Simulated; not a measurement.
# SiC (P6_3mc): H_C, q = +1

Aim: the structure, spin and electronic states of H_C in SiC (P6_3mc) with charge +1. The model is a cell of 108 host atoms with 1 C taken out and 1 H put in.

Main program and level: unnamed code; plane-wave PAW DFT, r2SCAN and HSE06; relaxation and single points of a defect supercell at fixed charge in a uniform background.

## 1. The starting structure

The cell holds 108 atoms: 54 Si, 53 C and 1 H. Its edges and angles: a = 9.236 Å, b = 9.236 Å, c = 15.108 Å, α = 90.0°, β = 90.0°, γ = 120.0°. It derives from SiC (space group P6_3mc). Nearest the centre at fractional (0.556, 0.444, 0.542): H59 at 0.00 Å, Si89 at 1.89 Å, Si53 at 1.89 Å, Si101 at 1.89 Å, Si51 at 1.89 Å, C23 at 3.08 Å, C47 at 3.08 Å, C11 at 3.08 Å. The cell carries charge +1.

Known beforehand: the electronic dielectric constant, (7.09, 7.09, 7.35), and the static one, (10.43, 10.43, 10.95), computed on the host (DFPT, PBEsol, on the r2SCAN cell), and a cell off the functional's own equilibrium shifts the ionic part.

The cell's shortest repeat is 9.2 Å.

## 2. Relaxation, r2SCAN

Random displacements of about 0.05 Å break the site symmetry at the start, so that the relaxation can reach a distorted minimum if there is one. Forces are taken at one point at (¼, ¼, ¼). The cell holds 1 electron fewer than the neutral one, with a uniform background that keeps it neutral on the whole.

qp1.relax/input.yaml reads:

```yaml
crystal:
  lattice:
    - [3.07866498, 0.0, 0.0]
    - [-1.53933249, 2.66620208, 0.0]
    - [0.0, 0.0, 15.1078644]
  atoms:
    - { symbol: Si, position: [0.333333, 0.666667, 0.832985] }
    - { symbol: Si, position: [0.666667, 0.333333, 0.332985] }
    - { symbol: Si, position: [0.666667, 0.333333, 0.666501] }
    - { symbol: Si, position: [0.333333, 0.666667, 0.166501] }
    - { symbol: Si, position: [0.0, 0.0, 0.499722] }
    - { symbol: Si, position: [0.0, 0.0, 0.999722] }
    - { symbol: C, position: [0.0, 0.0, 0.874367] }
    - { symbol: C, position: [0.0, 0.0, 0.374367] }
    - { symbol: C, position: [0.333333, 0.666667, 0.707997] }
    - { symbol: C, position: [0.666667, 0.333333, 0.207997] }
    - { symbol: C, position: [0.666667, 0.333333, 0.541528] }
    - { symbol: C, position: [0.333333, 0.666667, 0.041528] }
  supercell: [3, 3, 1]
  defects: [{ substitution: { at: 58, symbol: H } }]
total_charge: 1
basis:
  ecutwfc: 500
  xc_grid: 2
hamiltonian:
  xc: r2scan
  pseudopotentials: { kind: paw, paw: { folder: soft_1 } }
kpoints:
  mp_grid: { grid: [1, 1, 1], shift: [0.25, 0.25, 0.25] }
scf:
  occupations: { method: fixed }
  max_iter: 60
output:
  forces: true
  charged_corrections:
    epsilon: [7.09, 7.09, 7.35]
    static_epsilon: [10.43, 10.43, 10.95]
    defect_position: [0.555556, 0.444444, 0.541529]
relax:
  f_tol: 0.02
  max_steps: 60
  random_displacement: { amplitude: 0.05, seed: 4019 }
checkpoint:
  write: "../qp1.relax.run"
  compress: false
  write_wavefunctions: true
  write_every: 100000
```

Run with:

```console
> dft run input.yaml --threads 8 --pin off --max-ram 18841MiB --backend cpu --events-out ev --progress --plain --runs-dir out
```

Numbers of over 12 decimals in the logs are rounded to 6 here.

Log:

```text
[... repeated set-up lines and file paths are left out, and long positions are rounded to six places ...]
Engine: dft, aarch64-unknown-linux-gnu
Pseudopotentials: kind: paw
Pseudopotential: Si, paw, valence charge 4, recommended cutoff 500 eV (meta_gga), soft_1/Si.paw
Pseudopotential: C, paw, valence charge 4, recommended cutoff 500 eV (meta_gga), soft_1/C.paw
Pseudopotential: H, paw, valence charge 1, recommended cutoff 500 eV (meta_gga), soft_1/H.paw
Functional definition: r2SCAN
  parameter k0 = 0.174
  parameter k1 = 0.065
  parameter a1 = 4.9479
  exchange = r2scan_x(k0 = k0, k1 = k1, a1 = a1)
  correlation = r2scan_c
Crystal: 108 atoms, lattice volume = 1116.095 Å³
Basis set: ecut = 500 eV, 28399 PW (Γ), exchange–correlation on 144×144×240 points (8 copies of the dense FFT grid, shifted against one another)
Bands: 322, of which v1, the nominal top of the filled ones, is band 214 counted from 1 (213 counted from 0)
Symmetry: 1 space group operations
k-points: 1
Non-local potential: Si, projectors of the file, l = 0: 2, l = 1: 2, l = 2: 1
Non-local potential: C, projectors of the file, l = 0: 2, l = 1: 2, l = 2: 1
Non-local potential: H, projectors of the file, l = 0: 2, l = 1: 1
PAW form: soft (Blöchl's): semilocal exchange-correlation on the pseudo side does not see the compensation charge
PAW frozen core: Si, regenerated for the run's functional (the file was generated under x = pbe(κ = 0.804, μ = 0.219515), c = pbe(β = 0.066725))
PAW frozen core: C, regenerated for the run's functional (the file was generated under x = pbe(κ = 0.804, μ = 0.219515), c = pbe(β = 0.066725))
PAW one-centre angular grid: Si, 302 points (default); XC on 160 Gauss nodes
PAW one-centre angular grid: C, 302 points (default); XC on 219 of its mesh's 2255 points in the sphere
PAW one-centre angular grid: H, 302 points (default); XC on 160 Gauss nodes
Initial density: superposition of atomic densities (chi_scale 0.1, normalization cell, long waves kept (reshape's long-wave potential 0.13 eV rms))
Initial wavefunctions: pseudopotential atomic-orbital guess
Functional: x = r2scan, c = r2scan; τ floored in thin density (d = 2e-4 eV/Å³)
SCF iter   1: F=—  HF=-47960.646309 eV  |F-HF|=—  |Δ(HF+E_count)|=         —  Δρ=1.33e-1  dr2=2.45e2  dr2_τ=2.72e1  ethr=3.10e-3  ⟨swp⟩=5.0  Hψ=1104  notcnv=0  defer=106
preconditioner: auto → Resta (q_TF=auto, 2.325 Å⁻¹)  ε∞=3.9  [insulator: Δε(μ)=0.361 eV  Ē_g=13.597 eV  n_scr=244 (ndim 8)  ℏωp=23.0 eV  f_vac=0.000  ε∞_Penn≈3.9]
SCF iter   2: F=—  HF=-47899.432916 eV  |F-HF|=—  |Δ(HF+E_count)|=    6.12e1  Δρ=4.85e-2  dr2=2.44e1  dr2_τ=2.85e0  ethr=3.10e-3  ⟨swp⟩=4.0  Hψ=673  notcnv=0  defer=106
SCF iter   3: F=—  HF=-47901.106282 eV  |F-HF|=—  |Δ(HF+E_count)|=    1.67e0  Δρ=1.86e-2  dr2=2.55e0  dr2_τ=8.51e-2  ethr=3.10e-3  ⟨swp⟩=2.0  Hψ=494  notcnv=0  defer=106
SCF iter   4: F=—  HF=-47901.635263 eV  |F-HF|=—  |Δ(HF+E_count)|=   5.29e-1  Δρ=2.11e-3  dr2=6.37e-2  dr2_τ=3.86e-3  ethr=5.96e-4  ⟨swp⟩=2.0  Hψ=384  notcnv=0  defer=106
SCF iter   5: F=—  HF=-47901.638198 eV  |F-HF|=—  |Δ(HF+E_count)|=   2.94e-3  Δρ=9.59e-4  dr2=1.91e-2  dr2_τ=6.45e-4  ethr=1.49e-5  ⟨swp⟩=3.0  Hψ=427  notcnv=0  defer=106
SCF iter   6: F=—  HF=-47901.637043 eV  |F-HF|=—  |Δ(HF+E_count)|=   1.16e-3  Δρ=2.62e-4  dr2=8.90e-4  dr2_τ=4.97e-5  ethr=4.46e-6  ⟨swp⟩=3.0  Hψ=386  notcnv=0  defer=106
SCF iter   7: F=—  HF=-47901.636680 eV  |F-HF|=—  |Δ(HF+E_count)|=   3.64e-4  Δρ=8.73e-5  dr2=8.96e-5  dr2_τ=6.15e-6  ethr=2.08e-7  ⟨swp⟩=3.0  Hψ=536  notcnv=0  defer=106
SCF iter   8: F=-47901.636694 eV  HF=-47901.636696 eV  |F-HF|=2.21e-6  |Δ(HF+E_count)|=   1.65e-5  Δρ=2.49e-5  dr2=8.02e-6  dr2_τ=4.84e-7  ethr=2.34e-9  ⟨swp⟩=5.0  Hψ=984  notcnv=0
SCF 1 converged in 8 iterations: F = -47901.636694 eV  dr2 = 8.02e-6
  greatest PAW one-centre occupation: 0.671 electrons in one spin orbital (limit 2), on the C atom at site 10 (counted from 0), in its partial waves of l = 0
relax step   1: F+E_penalty+E_count = -47901.63669404 eV  Δ(F+E_penalty+E_count) = +0.000e0 eV  max|allowed force component| = 2.177e0 eV/Å  Δτ_max = 0.0000 Å  (8 SCF iters, dr2 threshold 1.00e-5 eV, accepted)
[... the SCF cycles and remarks between the steps are left out from here to the last step ...]
relax step   2: F+E_penalty+E_count = -47904.44953772 eV  Δ(F+E_penalty+E_count) = -2.813e0 eV  max|allowed force component| = 1.267e0 eV/Å  Δτ_max = 0.1436 Å  (6 SCF iters, dr2 threshold 1.00e-4 eV, accepted)
relax step   3: F+E_penalty+E_count = -47905.42423641 eV  Δ(F+E_penalty+E_count) = -9.747e-1 eV  max|allowed force component| = 3.462e-1 eV/Å  Δτ_max = 0.0923 Å  (6 SCF iters, dr2 threshold 1.00e-4 eV, accepted)
relax step   4: F+E_penalty+E_count = -47905.52960492 eV  Δ(F+E_penalty+E_count) = -1.054e-1 eV  max|allowed force component| = 3.729e-1 eV/Å  Δτ_max = 0.0977 Å  (5 SCF iters, dr2 threshold 8.95e-6 eV, accepted)
relax step   5: F+E_penalty+E_count = -47905.59875945 eV  Δ(F+E_penalty+E_count) = -6.915e-2 eV  max|allowed force component| = 5.060e-1 eV/Å  Δτ_max = 0.0898 Å  (5 SCF iters, dr2 threshold 1.04e-5 eV, accepted)
relax step   6: F+E_penalty+E_count = -47905.79115453 eV  Δ(F+E_penalty+E_count) = -1.924e-1 eV  max|allowed force component| = 7.157e-1 eV/Å  Δτ_max = 0.1960 Å  (5 SCF iters, dr2 threshold 1.00e-4 eV, accepted)
relax step   7: F+E_penalty+E_count = -47906.05359598 eV  Δ(F+E_penalty+E_count) = -2.624e-1 eV  max|allowed force component| = 1.006e0 eV/Å  Δτ_max = 0.1944 Å  (4 SCF iters, dr2 threshold 1.00e-4 eV, accepted)
relax step   8: F+E_penalty+E_count = -47906.38015470 eV  Δ(F+E_penalty+E_count) = -3.266e-1 eV  max|allowed force component| = 4.794e-1 eV/Å  Δτ_max = 0.1950 Å  (5 SCF iters, dr2 threshold 1.00e-4 eV, accepted)
relax step   9: F+E_penalty+E_count = -47906.49396512 eV  Δ(F+E_penalty+E_count) = -1.138e-1 eV  max|allowed force component| = 2.745e-1 eV/Å  Δτ_max = 0.1949 Å  (5 SCF iters, dr2 threshold 5.22e-5 eV, accepted)
relax step  10: F+E_penalty+E_count = -47906.51581954 eV  Δ(F+E_penalty+E_count) = -2.185e-2 eV  max|allowed force component| = 1.807e-1 eV/Å  Δτ_max = 0.0666 Å  (5 SCF iters, dr2 threshold 1.71e-5 eV, accepted)
relax step  11: F+E_penalty+E_count = -47906.52214691 eV  Δ(F+E_penalty+E_count) = -6.327e-3 eV  max|allowed force component| = 5.966e-2 eV/Å  Δτ_max = 0.0222 Å  (4 SCF iters, dr2 threshold 1.07e-5 eV, accepted)
relax step  12: F+E_penalty+E_count = -47906.49142008 eV  Δ(F+E_penalty+E_count) = +3.073e-2 eV  max|allowed force component| = 3.652e-1 eV/Å  Δτ_max = 0.0896 Å  (7 SCF iters, rejected (line search))
relax step  13: F+E_penalty+E_count = -47906.52414573 eV  Δ(F+E_penalty+E_count) = -1.999e-3 eV  max|allowed force component| = 2.710e-2 eV/Å  Δτ_max = 0.0251 Å  (7 SCF iters, accepted)
SCF iter   1: F=—  HF=-47906.524758 eV  |F-HF|=—  |Δ(HF+E_count)|=         —  Δρ=1.17e-4  dr2=1.61e-4  dr2_τ=8.52e-5  ethr=2.44e-7  ⟨swp⟩=5.0  Hψ=613  notcnv=0  defer=106
SCF iter   2: F=—  HF=-47906.524753 eV  |F-HF|=—  |Δ(HF+E_count)|=   5.28e-6  Δρ=6.11e-5  dr2=3.56e-5  dr2_τ=3.41e-7  ethr=3.76e-8  ⟨swp⟩=2.0  Hψ=491  notcnv=0  defer=103
SCF iter   3: F=—  HF=-47906.524293 eV  |F-HF|=—  |Δ(HF+E_count)|=   4.59e-4  Δρ=1.03e-5  dr2=8.00e-7  dr2_τ=8.73e-8  ethr=8.32e-9  ⟨swp⟩=2.0  Hψ=382  notcnv=0  defer=101
SCF iter   4: F=-47906.524294 eV  HF=-47906.524294 eV  |F-HF|=1.55e-8  |Δ(HF+E_count)|=   2.12e-7  Δρ=2.52e-6  dr2=5.27e-8  dr2_τ=3.96e-9  ethr=2.34e-11  ⟨swp⟩=5.0  Hψ=1129  notcnv=0
SCF 14 converged in 4 iterations: F = -47906.524294 eV  dr2 = 5.27e-8
relax step  14: F+E_penalty+E_count = -47906.52429363 eV  Δ(F+E_penalty+E_count) = -1.479e-4 eV  max|allowed force component| = 1.425e-2 eV/Å  Δτ_max = 0.0019 Å  (4 SCF iters, accepted)
NSCF: frozen V_eff on 1 k-points
the band table was solved once a step of the walk had ended and its energy, with any forces and stress, was formed, with the checks that follow a solve (1693 applications of the Hamiltonian). They found nothing against the state; [...]
iter 1 solved again at ethr=1.23e-11 eV; its pass at ethr=3.10e-3 eV (dr2=5.28e-8 eV) is discarded
SCF iter   1: F=—  HF=-47906.524294 eV  |F-HF|=—  |Δ(HF+E_count)|=         —  Δρ=2.52e-6  dr2=5.27e-8  dr2_τ=3.96e-9  ethr=1.23e-11  ⟨swp⟩=1.0  Hψ=896  notcnv=0
SCF iter   2: F=-47906.524294 eV  HF=-47906.524294 eV  |F-HF|=1.01e-8  |Δ(HF+E_count)|=   1.49e-8  Δρ=1.50e-6  dr2=1.71e-8  dr2_τ=4.62e-10  ethr=1.23e-11  ⟨swp⟩=3.0  Hψ=742  notcnv=0
SCF 15 converged in 2 iterations: F = -47906.524294 eV  dr2 = 1.71e-8
NSCF: frozen V_eff on 1 k-points
the band table was solved once a step of the walk had ended and its energy, with any forces and stress, was formed, with the checks that follow a solve (1043 applications of the Hamiltonian). They found nothing against the state; [...]
SCF converged after 2 iterations
Free energy (F): -47906.524294 eV
Harris-Foulkes:  -47906.524294 eV  (|F-HF|=1.01e-8)
Internal energy: -47906.524294 eV  (E = F + TS)
E sigma→0 (E₀):  -47906.524294 eV
Fermi energy:    9.492595 eV
--- Per-component energies (eV) ---
  E_band       = 1329.351960
  E_kinetic    = 7114.078052
  E_local      = -5191.491698  (includes V_loc(G=0)·N_el)
  E_nonlocal   = 2354.680828
  E_hartree    = 1774.616548
  E_xc         = -5427.675822
  E_vxc        = -6293.180925  (∫ρ·V_xc dr)
  E_paw        = -33372.093051  (= ΣΔE_a)
  E_vpaw       = -496.438711  (= ΣTr[D̂ρ^β])
  E_aug_tail   = 0.000716  (compensation charges beyond the density's cutoff)
  E_vtau       = 292.470704  (kinetic-family band-sum trace: ∫τ·v_τ [+ j·A + Jᵃ·Aᵃ] dr)
  E_ewald      = -15153.199462
  E_core_change = -5.440403  (= ΣΔE_core)
  E_smearing   = -0.000000  (= −TS)
  E_closure    = 0.000000  (closes the sum)
  E_deformation_potential = 17.999422  (in the stress; not in F)
  Σ components = -47906.524294   (vs F -47906.524294, Δ=0.00e0)
--- Forces (eV/Å), atoms counted from 1 ---
  atom   1  Si    -0.00088683    -0.00194282     0.00009819
  atom   2  Si     0.00045579    -0.00039663    -0.00065659
  [... 8 atoms left out ...]
  atom  11  C     -0.00383345    -0.00504924     0.00022806
  [... 11 atoms left out ...]
  atom  23  C     -0.00743204    -0.00067292    -0.00051927
  [... 23 atoms left out ...]
  atom  47  C      0.00139263    -0.00058888     0.00058425
  [... 3 atoms left out ...]
  atom  51  Si     0.00272602     0.00371175     0.01407839
  [... 1 atom left out ...]
  atom  53  Si     0.00650890    -0.00108824     0.00308778
  [... 5 atoms left out ...]
  atom  59  H     -0.00249487    -0.00068789    -0.00456103
  [... 11 atoms left out ...]
  atom  71  C     -0.00058498    -0.00078312     0.00271872
  [... 17 atoms left out ...]
  atom  89  Si     0.00001111    -0.00292539    -0.00002929
  [... 11 atoms left out ...]
  atom 101  Si     0.00278944     0.00950992    -0.00112557
  [... 5 atoms left out ...]
  atom 107  C      0.00078825     0.00158562     0.00206209
  [... 1 atom left out ...]
  max |Σ_I F_I| component: 1.89e-2 eV/Å
--- Charged-cell corrections in eV (Makov–Payne, q = +1.000 e, ε = [10.430, 10.430, 10.950]) ---
  F (periodic)     = -47906.524294  (uncorrected; the corrections below are reported, never added to it)
  E_corr1          = +0.166523  (monopole, q²α_M/2ε̄L, of the cell on which ε is isotropic)
  F Makov-Payne    = -47906.357771  (F + E_corr1; no measured alignment; for a localised charge, not one spread in a band: unchecked)
  no potential alignment in this run, which stands beside a crystal: run the host's input off dft write-host-input, and read the two finished runs by dft place-levels (neither reads a slab, a wire or a sheet, whose cell leaves a vacuum)
--- Band table (eV) ---
  k-point 0: bands = ["-6.4867", "-6.2117", "-5.9964", "-5.9761", [... 314 left out ...] "18.0313", "18.0660", "18.0778", "18.0866"]
--- Relaxed structure (14 steps of the walk, 13 accepted, 0 SCFs on fresh bases) ---
  F+E_penalty+E_count = -47906.52429363 eV   max|allowed force component| = 1.425e-2 eV/Å
  atoms:
    - { symbol: Si, position: [0.111357, 0.221404, 0.832941] }
    - { symbol: Si, position: [0.224481, 0.111844, 0.332911] }
    [... 8 atoms left out ...]
    - { symbol: C, position: [0.215424, 0.104278, 0.541879] }
    [... 11 atoms left out ...]
    - { symbol: C, position: [0.218117, 0.445504, 0.541860] }
    [... 23 atoms left out ...]
    - { symbol: C, position: [0.557732, 0.122014, 0.540775] }
    [... 3 atoms left out ...]
    - { symbol: Si, position: [0.547110, 0.439062, 0.675189] }
    [... 1 atom left out ...]
    - { symbol: Si, position: [0.307602, 0.319755, 0.501742] }
    [... 5 atoms left out ...]
    - { symbol: H, position: [0.449216, 0.383696, 0.573884] }
    [... 11 atoms left out ...]
    - { symbol: C, position: [0.558215, 0.771665, 0.540752] }
    [... 17 atoms left out ...]
    - { symbol: Si, position: [0.680609, 0.350779, 0.495790] }
    [... 11 atoms left out ...]
    - { symbol: Si, position: [0.679346, 0.663364, 0.495928] }
    [... 5 atoms left out ...]
    - { symbol: C, position: [0.895114, 0.779722, 0.540788] }
    [... 1 atom left out ...]
```

The job ended after 2.5 min (8 threads of Arm Neoverse V2, shared host; peak memory 3 GiB; 19 min of CPU time).

Step by step:

```
step  energy less that of the first step (eV)  largest force component (eV/Å)
   1                                   0.0000                          2.1767
   2                                  -2.8128                          1.2673
   3                                  -3.7875                          0.3462
   4                                  -3.8929                          0.3729
   5                                  -3.9621                          0.5060
   6                                  -4.1545                          0.7157
   7                                  -4.4169                          1.0062
   8                                  -4.7435                          0.4794
   9                                  -4.8573                          0.2745
  10                                  -4.8791                          0.1807
  11                                  -4.8855                          0.0597
  12                                  -4.8547                          0.3652
  13                                  -4.8875                          0.0271
  14                                  -4.8876                          0.0143
```

Relaxation step 12 was tried and not accepted.

The atoms that moved most (Å, from the sites as typed, ahead of the random displacement, the mean shift of all atoms taken out):

```
 atom      dx      dy      dz  length
  H59  -0.705  -0.485   0.492   0.987
 Si53  -0.178  -0.107   0.034   0.210
 Si89   0.045   0.141  -0.056   0.158
 Si51  -0.056  -0.042   0.134   0.151
Si101   0.129  -0.025  -0.054   0.143
  C47  -0.033   0.089  -0.008   0.095
  C71   0.050  -0.048  -0.009   0.069
  C56   0.027   0.022   0.059   0.069
```

The largest force component ends at 0.0143 eV/Å, within the tolerance of 0.02 eV/Å. The energy fell by 4.89 eV, counted from the randomly displaced start.

Neighbours of H59 at the end:

```
 atom  distance (Å)
 Si53         1.573
 Si51         1.720
  C11         2.446
  C23         2.517
  C45         2.525
 Si89         2.589
  C57         2.592
Si101         2.662
```

[end of part 1 of 2]

[Logs are printed without paths, hosts, clocks, repeated set-up lines and the standing remarks that a program may print on its own settings, such as how far it seeks lower states.]

[Hosts, paths, dates, database ids (printed as entryN), source tags and the programs' standing remarks are cut or masked in the printed files.]

[A defect's name tells the site on which it was built; relaxed atoms can leave that site.]

[For some hosts the program warned that the k-mesh of the response run may be too coarse for force constants and the static dielectric constant; such warnings are not shown here.]
